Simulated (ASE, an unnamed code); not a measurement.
# A ladder of settings on GeNCa3/GeOCa3 superlattice along [110] (50 atoms), part 2 of 3

One fixed geometry of GeNCa3/GeOCa3 superlattice along [110] (50 atoms) is solved on a ladder of settings. A setting counts as converged where the r.m.s. difference of forces stays under 1 % of the r.m.s. force.

unnamed code; Kohn-Sham DFT, PBE, PAW (set soft_2), plane waves.

The cell: 10 Ge, 4 N, 30 Ca and 6 O. The cell is under 6 Å thick along one periodic direction. The host structure and its lattice constant were typed by rule, without a check against the phase diagram.

So far. Step 3 (Cutoff 250 eV): Forces differ from the reference by 11 meV/Å r.m.s., 6.6 % of their size, far over a tolerance of 1 %; the energy by +667 meV/atom and the pressure by +1.1 GPa. The setting is coarser than the default on purpose. Step 4 (K-mesh 4×3×2): Forces differ from the reference by 14 meV/Å r.m.s., 8.7 % of their size, far over a tolerance of 1 %; the energy by -3.7 meV/atom.

## 5. Spin polarised

Spin is switched on, but no starting moments are typed.

File input.yaml:

```yaml
crystal:
  lattice:
    - [4.728, 0.0, 0.0]
    - [0.0, 6.6864, 0.0]
    - [0.0, 0.0, 33.57376]
  atoms:
    [... the 50 atom lines of step 2 ...]
kpoints:
  mp_grid: { grid: [3, 2, 1] }
hamiltonian:
  xc: pbe
scf:
  occupations: { method: fermi_dirac, width: 0.025 }
  lower_state_search: "off"
output:
  forces: true
  stress: true
  populations: true
  dos:
    method: { smearing: { sigma: 0.1 } }
    de: 0.1
    projected:
      site_lists:
        Ca: [Ca]
        Ge: [Ge]
        "N": ["N"]
        O: [O]
        GeNCa3: [0, 1, 2, 3, 4, 5, 6, 7, 8, 9, 10, 11, 12, 13, 14, 15, 18, 19, 46, 47]
        GeOCa3: [16, 17, 20, 21, 22, 23, 24, 25, 26, 27, 28, 29, 30, 31, 32, 33, 34, 35, 36, 37, 38, 39, 40, 41, 42, 43, 44, 45, 48, 49]
  eigenvalues: true
magnetization:
  spin_polarized: true
```

Started as:

```console
dft run input.yaml --threads 4 --pin off --max-ram 8192MiB --backend cpu --events-out ev --progress --plain --runs-dir out
```

Numbers of over 12 decimals in the logs are rounded to 6 here.

The program printed:

```text
[...]
Crystal: 50 atoms, lattice volume = 1061.377 Å³
Basis set: ecut = 420 eV, 20761 PW (Γ), exchange–correlation on 64×90×450 points (8 copies of the dense FFT grid, shifted against one another)
Bands: 298, of which v1, the nominal top of the filled ones, is band 248 counted from 1 (247 counted from 0)
Symmetry: 1 space group operations
[...]
k-points: 4 of 6 (time reversal used)
[...]
SCF iter   1: F=—  HF=-102465.235652 eV  |F-HF|=—  |Δ(HF+E_count)|=         —  Δρ=4.43e-2 (↑4.43e-2 ↓4.43e-2)  dr2=1.33e2  dr2_m=0.00e0  M=0.000 μB ∫|m|=0.000 μB  β_m=0.30  ethr=3.10e-3  ⟨swp⟩=10.2  Hψ=5762  notcnv=0  defer=22
[...]
spin=Collinear: Kerker preconditioning applied to the charge; magnetization (m = ρ↑ − ρ↓) channel mixes plain (no charge-response kernel on spin).
SCF iter   2: F=—  HF=-102448.201446 eV  |F-HF|=—  |Δ(HF+E_count)|=    1.70e1  Δρ=1.59e-2 (↑1.59e-2 ↓1.59e-2)  dr2=4.47e1  dr2_m=0.00e0  M=0.000 μB ∫|m|=0.000 μB  β_m=0.37  ethr=3.10e-3  ⟨swp⟩=3.0  Hψ=1872  notcnv=0  defer=154
SCF iter   3: F=—  HF=-102444.845349 eV  |F-HF|=—  |Δ(HF+E_count)|=    3.36e0  Δρ=8.89e-3 (↑8.89e-3 ↓8.89e-3)  dr2=2.89e1  dr2_m=0.00e0  M=0.000 μB ∫|m|=0.000 μB  β_m=0.61  ethr=3.10e-3  ⟨swp⟩=2.2  Hψ=1651  notcnv=0  defer=154
[...]
SCF iter  31: F=-102442.829517 eV  HF=-102442.829517 eV  |F-HF|=2.49e-8  |Δ(HF+E_count)|=   9.20e-8  Δρ=4.13e-7 (↑4.13e-7 ↓2.70e-7)  dr2=2.74e-8  dr2_m=5.09e-10  M=1.052 μB ∫|m|=1.089 μB  β_m=0.80  ethr=1.39e-11  ⟨swp⟩=2.2  Hψ=7688  notcnv=0
SCF iter  32: F=-102442.829517 eV  HF=-102442.829518 eV  |F-HF|=1.61e-8  |Δ(HF+E_count)|=   1.19e-8  Δρ=2.99e-7 (↑2.99e-7 ↓2.63e-7)  dr2=1.74e-8  dr2_m=1.32e-10  M=1.050 μB ∫|m|=1.087 μB  ethr=5.52e-12  ⟨swp⟩=1.9  Hψ=6975  notcnv=0
SCF 1 converged in 32 iterations: F = -102442.829517 eV  dr2 = 1.74e-8
[...]
SCF converged after 32 iterations
Magnetization: 1.0502 μB (248.5251 up, 247.4749 down)
Absolute magnetization: 1.0904 μB (∫|ρ↑−ρ↓|, with the PAW one-centre terms)
[...]
Per-site moments (μB) at R_I (Å): [(0.105217, 1.364974), (0.00358982, 0.964332), (0.0028809, 0.964332), (0.00846208, 0.976472), (0.00894642, 0.971553), [...]
Free energy (F): -102442.829517 eV
[...]
Internal energy: -102442.788554 eV  (E = F + TS)
E sigma→0 (E₀):  -102442.809036 eV
Entropy (-TS):   -0.040963 eV (-0.819 meV/atom)
Fermi energy:    8.387375 eV
[...]
Σ components = -102442.829517   (vs F -102442.829517, Δ=0.00e0)
--- Forces (eV/Å), atoms counted from 1 ---
  atom   1  Ge     0.08590708    -0.00315186    -0.27234490
  atom   2  N     -0.12217739     0.01988484     0.13098825
  atom   3  Ca     0.16869425    -0.01030830     0.05661419
  atom   4  Ca    -0.07638341    -0.02226728     0.05148768
[...]
atom  50  Ca    -0.04559922    -0.38195426     0.48703538
  max |Σ_I F_I| component: 5.73e-5 eV/Å
--- Stress (GPa, compression-positive) ---
        1.005119      -0.000357       0.005218
       -0.000357       1.505166       0.020568
        0.005218       0.020568       1.268272
  P = ⅓ Tr σ = 1.2595 GPa (12.595 kbar)
--- Band table (eV; the first three rows and the last of 8) ---
[...]
--- Löwdin populations: 50 sites ---
  site symbol       q [e]    m [muB]
     0     Ge     15.8647     0.1963
     1      N      6.7739     0.0049
     2     Ca      8.4638    -0.0018
[...]
49     Ca      8.4757     0.0004
  spilling = 0.021382 (of n_electrons = 496.000000)
```

Run time: 4.3 min. Hardware: 4 threads of Arm Neoverse V2, shared host; peak memory 5.7 GiB.

The program notes that spin was on with no starting moments.

Keys that differ from the reference: magnetization.spin_polarized = true and scf.lower_state_search = "off".

Forces differ from the reference by 3.7 meV/Å r.m.s., 2.3 % of their size. It took 4.3 min and 32 cycles; the reference's time can't be set against it, since the two runs asked for unlike analyses.

Read from the output:

```
free energy                             : -102442.8295 eV
free energy per atom                    : -2048.8566 eV/atom
SCF cycles                              : 32
pressure                                : 1.26 GPa
r.m.s. force component                  : 0.1641 eV/Å
longest force                           : 0.7697 eV/Å
Fermi energy                            : 8.387 eV
levels partly filled by over 2 per cent : 17
total moment                            : 1.05 μB
absolute moment                         : 1.09 μB
spilling of the projection              : 0.02138
```

Length of the force by element:

| element | coordination | atoms | mean length of the force (eV/Å) | spread | least | most |
| --- | --- | --- | --- | --- | --- | --- |
| Ca | all | 30 | 0.237 | 0.167 | 0.0362 | 0.770 |
| Ge | all | 10 | 0.207 | 0.129 | 0.037 | 0.410 |
| N | all | 4 | 0.257 | 0.106 | 0.131 | 0.390 |
| O | all | 6 | 0.311 | 0.0688 | 0.223 | 0.424 |

By region:

| region | atoms | mean length of the force (eV/Å) |
| --- | --- | --- |
| GeNCa3 | 20 | 0.211 |
| GeOCa3 | 30 | 0.262 |

Magnetic moments by element:

| element | coordination | atoms | mean moment (μB) | spread | least | most |
| --- | --- | --- | --- | --- | --- | --- |
| Ca | all | 30 | 0.003 | 0.0031 | 1.0e-4 | 0.0091 |
| Ge | all | 10 | 0.0476 | 0.058 | 0.0012 | 0.154 |
| N | all | 4 | 0.002 | 0.0018 | 1.0e-4 | 0.0039 |
| O | all | 6 | -1.0e-4 | 1.0e-4 | -3.0e-4 | 0 |

Density of states as counts of states in windows of 1 eV (from the Fermi level), total and the larger projections:

| from (eV) | to (eV) | total up | total down | GeOCa3 | GeNCa3 | Ge p | O p | Ca s |
| --- | --- | --- | --- | --- | --- | --- | --- | --- |
| -18 | -17 | 2.0 | 2.0 | 3.8 | 0.1 | 0.0 | 0.0 | 0.1 |
| -17 | -13 | 0.0 | 0.0 | 0.0 | 0.0 | 0.0 | 0.0 | 0.0 |
| -13 | -12 | 0.1 | 0.1 | 0.0 | 0.3 | 0.0 | 0.0 | 0.0 |
| -12 | -11 | 3.8 | 3.8 | 0.1 | 7.5 | 0.0 | 0.0 | 0.7 |
| -11 | -10 | 0.0 | 0.0 | 0.0 | 0.1 | 0.0 | 0.0 | 0.0 |
| -10 | -8 | 0.0 | 0.0 | 0.0 | 0.0 | 0.0 | 0.0 | 0.0 |
| -8 | -7 | 7.8 | 6.7 | 10.9 | 3.5 | 0.0 | 0.1 | 2.6 |
| -7 | -6 | 2.2 | 3.3 | 1.0 | 4.4 | 0.0 | 0.0 | 0.5 |
| -6 | -5 | 3.3 | 3.3 | 6.3 | 0.0 | 0.1 | 5.5 | 0.6 |
| -5 | -4 | 13.8 | 13.8 | 26.0 | 0.3 | 0.3 | 24.1 | 1.2 |
| -4 | -3 | 0.9 | 0.9 | 1.7 | 0.0 | 0.0 | 1.6 | 0.0 |
| -3 | -2 | 8.3 | 7.9 | 5.9 | 9.2 | 5.8 | 0.3 | 3.3 |
| -2 | -1 | 14.3 | 14.3 | 15.2 | 10.9 | 14.4 | 0.7 | 3.5 |
| -1 | 0 | 18.1 | 17.7 | 10.6 | 20.2 | 21.7 | 0.1 | 1.1 |
| 0 | 1 | 2.0 | 2.9 | 1.3 | 2.4 | 2.5 | 0.0 | 0.8 |
| 1 | 2 | 11.6 | 11.5 | 5.2 | 0.9 | 0.7 | 0.3 | 4.8 |
| 2 | 3 | 24.4 | 24.0 | 6.6 | 3.4 | 1.3 | 0.4 | 6.9 |

Between -26 and -18 eV lie 288 more states.

The stored curve holds about 437 of the 496 electrons; the rest, give or take the few that broadening carries across the Fermi level, lie in deeper levels below its range.

The levels nearest the highest filled one (over half full), pooled over k-points and spins:

| level less the highest filled one (eV) | occupation |
| --- | --- |
| -0.0514 | 0.933 |
| -0.0184 | 0.788 |
| -0.0148 | 0.764 |
| -0.0114 | 0.737 |
| -0.0037 | 0.674 |
| 0 | 0.641 |
| 0.0146 | 0.499 |
| 0.0264 | 0.383 |
| 0.0274 | 0.374 |
| 0.041 | 0.257 |
| 0.0504 | 0.192 |
| 0.0515 | 0.186 |

## 6. Cutoff 600 eV

The basis is enlarged, to see how much basis error the reference still holds. It goes from 420 to 600 eV.

Changes to input.yaml since step 5:

```diff
@@ -13,3 +13,2 @@
   occupations: { method: fermi_dirac, width: 0.025 }
-  lower_state_search: "off"
 output:
@@ -19,3 +18,3 @@
   dos:
-    method: { smearing: { sigma: 0.1 } }
+    method: { smearing: { sigma: 0.15 } }
     de: 0.1
@@ -30,3 +29,3 @@
   eigenvalues: true
-magnetization:
-  spin_polarized: true
+basis:
+  ecutwfc: "600 eV"
```

The program printed:

```text
[...]
Crystal: 50 atoms, lattice volume = 1061.377 Å³
Basis set: ecut = 600 eV, 35495 PW (Γ), exchange–correlation on 80×108×540 points (8 copies of the dense FFT grid, shifted against one another)
Bands: 298, of which v1, the nominal top of the filled ones, is band 248 counted from 1 (247 counted from 0)
Symmetry: 1 space group operations
[...]
k-points: 4 of 6 (time reversal used)
[...]
SCF iter   1: F=—  HF=-102442.953072 eV  |F-HF|=—  |Δ(HF+E_count)|=         —  Δρ=2.67e-3  dr2=1.13e0  ethr=1.77e-3  ⟨swp⟩=9.8  Hψ=5534  notcnv=0  defer=62
[...]
SCF iter  15: F=—  HF=-102442.895625 eV  |F-HF|=—  |Δ(HF+E_count)|=   2.00e-8  Δρ=2.40e-6  dr2=1.95e-7  ethr=1.18e-10  ⟨swp⟩=2.5  Hψ=1723  notcnv=0  defer=161
SCF iter  16: F=-102442.895625 eV  HF=-102442.895625 eV  |F-HF|=6.06e-8  |Δ(HF+E_count)|=   1.38e-8  Δρ=1.38e-6  dr2=6.94e-8  ethr=2.02e-11  ⟨swp⟩=13.5  Hψ=5198  notcnv=0
SCF 1 converged in 16 iterations: F = -102442.895625 eV  dr2 = 6.94e-8
[...]
SCF converged after 16 iterations
Free energy (F): -102442.895625 eV
[...]
Internal energy: -102442.848350 eV  (E = F + TS)
E sigma→0 (E₀):  -102442.871987 eV
Entropy (-TS):   -0.047276 eV (-0.946 meV/atom)
Fermi energy:    8.380393 eV
[...]
Σ components = -102442.895625   (vs F -102442.895625, Δ=0.00e0)
--- Forces (eV/Å), atoms counted from 1 ---
  atom   1  Ge     0.08464995    -0.00287175    -0.26722670
  atom   2  N     -0.11852944     0.02118332     0.13035578
  atom   3  Ca     0.16708900    -0.01114812     0.05591063
  atom   4  Ca    -0.07350638    -0.01537737     0.03463198
[...]
atom  50  Ca    -0.04539556    -0.37849202     0.48604663
  max |Σ_I F_I| component: 2.61e-5 eV/Å
--- Stress (GPa, compression-positive) ---
        0.999145      -0.000103       0.005516
       -0.000103       1.498345       0.022710
        0.005516       0.022710       1.273015
  P = ⅓ Tr σ = 1.2568 GPa (12.568 kbar)
--- Band table (eV) ---
[...]
--- Löwdin populations: 50 sites ---
  site symbol       q [e]
     0     Ge     15.8667
     1      N      6.7729
     2     Ca      8.4639
[...]
49     Ca      8.4754
  spilling = 0.021395 (of n_electrons = 496.000000)
```

The job ended after 2.2 min (4 threads; peak memory 5.4 GiB; 8.5 min of CPU time).

The program notes that it cut back its work space to fit the memory limit.

Forces differ from the reference by 0.039 meV/Å r.m.s., 0.024 % of their size, well within a tolerance of 1 %; the energy by -1.4 meV/atom.

## 7. Accuracy high

The program's preset is set to high. The cutoff stays at 420 eV, so this doesn't test the plane-wave basis.

Changes to input.yaml since step 6:

```diff
@@ -16,5 +16,5 @@
   stress: true
-  populations: true
+  populations: intrinsic
   dos:
-    method: { smearing: { sigma: 0.15 } }
+    method: { smearing: { sigma: 0.08 } }
     de: 0.1
@@ -29,3 +29,2 @@
   eigenvalues: true
-basis:
-  ecutwfc: "600 eV"
+accuracy: high
```

The program printed:

```text
[...]
Crystal: 50 atoms, lattice volume = 1061.377 Å³
Basis set: ecut = 420 eV, 20761 PW (Γ), exchange–correlation on 72×108×512 points (8 copies of the dense FFT grid, shifted against one another)
Bands: 298, of which v1, the nominal top of the filled ones, is band 248 counted from 1 (247 counted from 0)
Symmetry: 1 space group operations
[...]
k-points: 4 of 6 (time reversal used)
[...]
SCF iter   1: F=—  HF=-102442.885228 eV  |F-HF|=—  |Δ(HF+E_count)|=         —  Δρ=2.67e-3  dr2=1.13e0  ethr=1.77e-3  ⟨swp⟩=10.2  Hψ=5693  notcnv=0  defer=43
[...]
SCF iter  20: F=—  HF=-102442.827269 eV  |F-HF|=—  |Δ(HF+E_count)|=  1.75e-10  Δρ=9.86e-8  dr2=5.17e-10  ethr=1.00e-12  ⟨swp⟩=4.0  Hψ=2850  notcnv=0
SCF iter  21: F=-102442.827269 eV  HF=-102442.827269 eV  |F-HF|=3.06e-10  |Δ(HF+E_count)|=  2.91e-11  Δρ=5.14e-8  dr2=2.73e-10  ethr=1.00e-12  ⟨swp⟩=3.2  Hψ=2484  notcnv=0
SCF 1 converged in 21 iterations: F = -102442.827269 eV  dr2 = 2.73e-10
[...]
SCF converged after 21 iterations
Free energy (F): -102442.827269 eV
[...]
Internal energy: -102442.779996 eV  (E = F + TS)
E sigma→0 (E₀):  -102442.803633 eV
Entropy (-TS):   -0.047273 eV (-0.945 meV/atom)
Fermi energy:    8.380344 eV
[...]
Σ components = -102442.827269   (vs F -102442.827269, Δ=0.00e0)
--- Forces (eV/Å), atoms counted from 1 ---
  atom   1  Ge     0.08468151    -0.00286556    -0.26718727
  atom   2  N     -0.11858974     0.02115222     0.13049375
  atom   3  Ca     0.16714662    -0.01114936     0.05585814
  atom   4  Ca    -0.07351858    -0.01533783     0.03455741
[...]
atom  50  Ca    -0.04540362    -0.37857741     0.48619537
  max |Σ_I F_I| component: 9.89e-6 eV/Å
--- Stress (GPa, compression-positive) ---
        0.997164      -0.000103       0.005520
       -0.000103       1.496026       0.022726
        0.005520       0.022726       1.270821
  P = ⅓ Tr σ = 1.2547 GPa (12.547 kbar)
--- Band table (eV) ---
[...]
--- intrinsic populations: 50 sites ---
  site symbol       q [e]
     0     Ge     16.3590
     1      N      7.3481
     2     Ca      8.4842
[...]
49     Ca      8.4966
  spilling = 0.000000 (of n_electrons = 496.000000)
```

Run time: 1.9 min. Hardware: 4 threads; peak memory 4.4 GiB.

Forces differ from the reference by 0.03 meV/Å r.m.s., 0.018 % of their size, well within a tolerance of 1 %.

## 8. RPW86 exchange with PBE correlation+rVV10

The model changes to rPW86 exchange with PBE correlation+rVV10: the semilocal functional is swapped along with the treatment of dispersion, so the differences belong to both.

This step: Kohn-Sham DFT, rPW86 exchange with PBE correlation+rVV10, PAW (set soft_2), plane waves (unnamed code).

Changes to input.yaml since step 7:

```diff
@@ -10,3 +10,4 @@
 hamiltonian:
-  xc: pbe
+  xc: { exchange: rpw86, correlation: pbe }
+  dispersion: rvv10
 scf:
@@ -18,3 +19,3 @@
   dos:
-    method: { smearing: { sigma: 0.08 } }
+    method: { smearing: { sigma: 0.15 } }
     de: 0.1
@@ -29,2 +30 @@
   eigenvalues: true
-accuracy: high
```

The program printed:

```text
[...]
Crystal: 50 atoms, lattice volume = 1061.377 Å³
Basis set: ecut = 420 eV, 20761 PW (Γ), exchange–correlation on 72×100×512 points (8 copies of the dense FFT grid, shifted against one another)
Bands: 298, of which v1, the nominal top of the filled ones, is band 248 counted from 1 (247 counted from 0)
Symmetry: 1 space group operations
[...]
k-points: 4 of 6 (time reversal used)
[... 5 lines on functional and potentials left out ...]
rVV10 density: all electrons in the spheres
[...]
SCF iter   1: F=—  HF=-103287.467586 eV  |F-HF|=—  |Δ(HF+E_count)|=         —  Δρ=6.85e-3  dr2=1.35e0  ethr=1.77e-3  ⟨swp⟩=10.0  Hψ=5632  notcnv=0  defer=59
[...]
SCF iter  16: F=—  HF=-103287.333373 eV  |F-HF|=—  |Δ(HF+E_count)|=   2.72e-8  Δρ=2.31e-6  dr2=1.76e-7  ethr=1.10e-10  ⟨swp⟩=2.0  Hψ=1314  notcnv=0  defer=161
SCF iter  17: F=-103287.333373 eV  HF=-103287.333373 eV  |F-HF|=3.33e-8  |Δ(HF+E_count)|=   1.86e-8  Δρ=9.32e-7  dr2=4.04e-8  ethr=2.02e-11  ⟨swp⟩=13.5  Hψ=5480  notcnv=0
SCF 1 converged in 17 iterations: F = -103287.333373 eV  dr2 = 4.04e-8
[...]
SCF converged after 17 iterations
Free energy (F): -103287.333373 eV
[...]
Internal energy: -103287.285591 eV  (E = F + TS)
E sigma→0 (E₀):  -103287.309482 eV
Entropy (-TS):   -0.047782 eV (-0.956 meV/atom)
Fermi energy:    8.409463 eV
[...]
Σ components = -103287.333373   (vs F -103287.333373, Δ=0.00e0)
--- Forces (eV/Å), atoms counted from 1 ---
  atom   1  Ge     0.08649477    -0.00241899    -0.26544238
  atom   2  N     -0.13015241     0.01630926     0.13989840
  atom   3  Ca     0.18022418    -0.01397580     0.05852341
  atom   4  Ca    -0.07349099    -0.02106222     0.03325545
[...]
atom  50  Ca    -0.04616183    -0.33879297     0.45658780
  max |Σ_I F_I| component: 7.22e-4 eV/Å
--- Stress (GPa, compression-positive) ---
        0.966241       0.000016       0.005377
        0.000016       1.472282       0.022001
        0.005377       0.022001       1.260642
  P = ⅓ Tr σ = 1.2331 GPa (12.331 kbar)
--- Band table (eV) ---
[...]
--- intrinsic populations: 50 sites ---
  site symbol       q [e]
     0     Ge     16.3582
     1      N      7.3508
     2     Ca      8.4834
[...]
49     Ca      8.4972
  spilling = 0.000000 (of n_electrons = 496.000000)
```

The job ended after 1.8 min (4 threads; peak memory 4.6 GiB).

Keys that differ from the reference: hamiltonian.dispersion = "rvv10", hamiltonian.xc removed, hamiltonian.xc.correlation = "pbe" and hamiltonian.xc.exchange = "rpw86".

Forces differ from the reference by 11 meV/Å r.m.s., 6.6 % of their size; the pressure by -0.021 GPa.

## 9. The ladder side by side

Each row is set against the plane-wave reference (Kohn-Sham DFT, PBE, PAW (set soft_2), plane waves; r.m.s. force component 0.164 eV/Å). Energies are set beside the reference only for runs with its functional, potentials and electron count. The program adds a Pulay correction for the finite basis to its stress, so pressure follows the cutoff otherwise than in a code without one. Times are for 4 threads of Arm Neoverse V2, shared host. The reference's time includes ELF and grids, which some other runs skip.

| run | Δ force, r.m.s. (meV/Å) | share of r.m.s. force (%) | Δ energy (meV/atom) | Δ pressure (GPa) | cycles | time | host memory (GiB) |
| --- | --- | --- | --- | --- | --- | --- | --- |
| reference | - | - | - | - | 16 | 93 s | 4.4 |
| cutoff 250 eV | 10.7 | 6.56 | 667 | 1.06 | 16 | 52 s | 2.3 |
| k-mesh 4×3×2 | 14.3 | 8.75 | -3.66 | 0.0084 | 17 | 4.8 min | 6.6 |
| spin polarised | 3.69 | 2.25 | -0.045 | 0.0049 | 32 | 4.3 min | 5.7 |
| cutoff 600 eV | 0.039 | 0.0238 | -1.37 | 0.0022 | 16 | 2.2 min | 5.4 |
| accuracy high | 0.03 | 0.0182 | 0 | 1.0e-4 | 21 | 1.9 min | 4.4 |
| rPW86 exchange with PBE correlation+rVV10 | 10.7 | 6.57 | - | -0.0215 | 17 | 1.8 min | 4.6 |

[end of part 2 of 3]

[Logs are printed without paths, hosts, clocks, repeated set-up lines and the standing remarks that a program may print on its own settings, such as how far it seeks lower states.]

[Hosts, paths, dates, database ids (printed as entryN), source tags and the programs' standing remarks are cut or masked in the printed files.]
